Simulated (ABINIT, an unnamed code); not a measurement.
## AlOCl (Pmmn): changed settings of a GW run in ABINIT

A base run on AlOCl (Pmmn), then changed inputs.

Method: PBEsol and many-body steps on it, plane waves, in ABINIT 10.8.3.

Most raw output is cut from this account.

**1. Set-up**

It takes space group Pmmn (No. 59, orthorhombic). The conventional cell has a = 3.141 Å, b = 3.619 Å, c = 7.926 Å, α = 90.00°, β = 90.00°, γ = 90.00°. Nearest to Al lie 4 O at 1.86 to 1.98 Å and 2 Cl at 2.29 Å. Cl has 2 Al at 2.29 Å nearest. O has 4 Al at 1.86 to 1.98 Å nearest. Farther neighbours and most contacts between anions are not listed.

The cell and positions are those that the Materials Project relaxed with its own functionals (PBE, PBE+U or r2SCAN), kept fixed.

**2. Screening, 4×4×2 mesh, 125 bands, screening to 141.5 eV**

This step: ABINIT 10.8.3; RPA screening on PBEsol, plane waves, norm-conserving pseudopotentials.

The RPA dielectric matrix is built and inverted for each q.

run.abi reads:

```
acell 3*1.0 Angstrom
rprim 
  3.141440150000 0.000000000000 0.000000000000
  0.000000000000 3.619023340000 0.000000000000
  0.000000000000 0.000000000000 7.925986600000
ntypat 3
znucl 13 17 8
natom 6
typat 1 1 2 2 3 3
xred 
  0.500000000000 0.000000000000 0.896373420000
  0.000000000000 0.500000000000 0.103626580000
  0.000000000000 0.000000000000 0.685550880000
  0.500000000000 0.500000000000 0.314449120000
  0.500000000000 0.500000000000 0.951388750000
  0.000000000000 0.000000000000 0.048611250000
pp_dirpath "pseudos"
pseudos "Al.upf, Cl.upf, O.upf"
ecut 36
ngkpt 4 4 2
nshiftk 1
shiftk 0 0 0
kptopt 1
chksymbreak 0
istwfk *1
occopt 1
irdwfk 1
optdriver 3
nband 125
ecuteps 5.2
inclvkb 2
awtr 1
symchi 1
indata_prefix "in"
outdata_prefix "out"
tmpdata_prefix "tmp"
```

Command:

```console
OMP_NUM_THREADS=1 mpirun -n 4 abinit run.abi > log
```

Wall time 4.1 min (4 MPI ranks of Arm Neoverse V1, shared host); peak memory 3.3 GiB; 17 min of CPU time.

Numbers from this step:

- ε∞ with local fields, on this mesh, along the program's q direction: 2.850
- the same without local fields: 3.326
- plasma frequency: 22.13 eV
- plane waves in the screening matrix: 339

Local fields lower ε∞ by 14 %. On a Γ-centred mesh this coarse the value itself is usually too large, while a short band sum pulls it down.

**3. Base**

The self-energy is evaluated for the states that the input lists, and the levels follow from it, in one-shot runs by the linearised quasiparticle equation.

This step: G0W0 on PBEsol, plane waves, norm-conserving pseudopotentials.

run.abi, as its differences from that of step 2:

```diff
@@ -27,8 +27,17 @@
 irdwfk 1
-optdriver 3
+optdriver 4
 nband 125
+gwcalctyp 0
+ecutsigx 36
+symsigma 1
+nkptgw 2
+kptgw 
+  0.5000000000 0.0000000000 0.0000000000
+  0.0000000000 0.0000000000 0.0000000000
+bdgw 
+  15 18
+  15 18
 ecuteps 5.2
-inclvkb 2
-awtr 1
-symchi 1
+irdscr 1
+ppmodel 1
 indata_prefix "in"
```

It took 32 s on 4 MPI ranks; peak memory 2.9 GiB.

Numbers from this step:

- G0W0 gap on the points computed: 8.648 eV
- starting gap on the mesh: 5.750 eV
- k of the valence top: 0.5, 0, 0
- k of the conduction bottom: 0, 0, 0
- Z at the valence top: 0.816
- Z at the conduction bottom: 0.848
- least direct G0W0 gap on the computed points: 8.677 eV

The gap on the mesh goes from 5.75 eV to 8.65 eV, a correction of +2.90 eV.

**4. Exchange cutoff**

run.abi, as its differences from that of step 3:

```diff
@@ -30,3 +30,3 @@
 gwcalctyp 0
-ecutsigx 36
+ecutsigx 10.8
 symsigma 1
```

Run time: 32 s. Hardware: 4 MPI ranks; peak memory 2.9 GiB; 2.1 min of CPU time.

Numbers from this step:

```
G0W0 gap on the points computed              : 8.653 eV
starting gap on the mesh                     : 5.750 eV
k of the valence top                         : 0, 0, 0
k of the conduction bottom                   : 0, 0, 0
Z at the valence top                         : 0.817
Z at the conduction bottom                   : 0.848
least direct G0W0 gap on the computed points : 8.653 eV
```

**5. Contour deformation on a plasmon-pole file**

run.abi, as its differences from that of step 4:

```diff
@@ -29,4 +29,4 @@
 nband 125
-gwcalctyp 0
-ecutsigx 10.8
+gwcalctyp 2
+ecutsigx 36
 symsigma 1
@@ -41,3 +41,2 @@
 irdscr 1
-ppmodel 1
 indata_prefix "in"
```

The job ended after 5.2 s (4 MPI ranks; peak memory 0.36 GiB).

The run stopped with an error after 5.2 s.

The fault put into this input: contour deformation on a plasmon-pole file.

**6. Side by side**

Times are wall times on 4 MPI ranks of Arm Neoverse V1, shared host. The host was busy with other work, so they are no guide to cost. A run's time includes the screening step that it read.

| run | mesh | bands | screening cutoff (eV) | DFT gap (eV) | gap on the mesh (eV) | direct (eV) | ε∞ used | time |
| --- | --- | --- | --- | --- | --- | --- | --- | --- |
| base | 4×4×2 | 125 | 141.5 | 5.750 | 8.648 | 8.677 | 2.85 | 4.7 min |
| exchange cutoff | 4×4×2 | 125 | 141.5 | 5.750 | 8.653 | 8.653 | 2.85 | 4.7 min |

**7. Results**

| Quantity | Value |
| --- | --- |
| base | 8.648 eV |
| exchange cutoff | 8.653 eV |
| known limits | not at the basis limit; coarse k mesh |

In words: Exchange cutoff: +0.005 eV against base (keys changed: ecutsigx). Bands and cutoff are finite, so the gap is not at the basis limit. The miss can reach some tenths of an eV and take either sign; the mesh is an error of its own. In the G0W0 runs levels were corrected at 2 k points alone, so a gap called «on the mesh» is the least over those, and an edge elsewhere would be missed. The 4×4×2 mesh is coarse for this cell, which bears on the long-range parts of exchange and screening.

[Paths, hosts, dates, memory and timing lines, banners, echoed tables and standing remarks are left out of the program output.]

[Logs are printed without paths, hosts, clocks, repeated set-up lines and the standing remarks that a program may print on its own settings, such as how far it seeks lower states.]

[Runs of the session that timed out or met a known fault of the program may be left out.]

[Hosts, paths, dates, database ids (printed as entryN), source tags and the programs' standing remarks are cut or masked in the printed files.]

[G0W0 gaps are taken among the corrected bands and points alone; a level outside them can change the order at an edge.]

[Where the unnamed code stands beside ABINIT at settings called matched, ABINIT's density can come from a denser mesh and the files from another edition; pairs whose starting gaps differed by over 0.03 eV were left out, so agreement reads better than it is.]
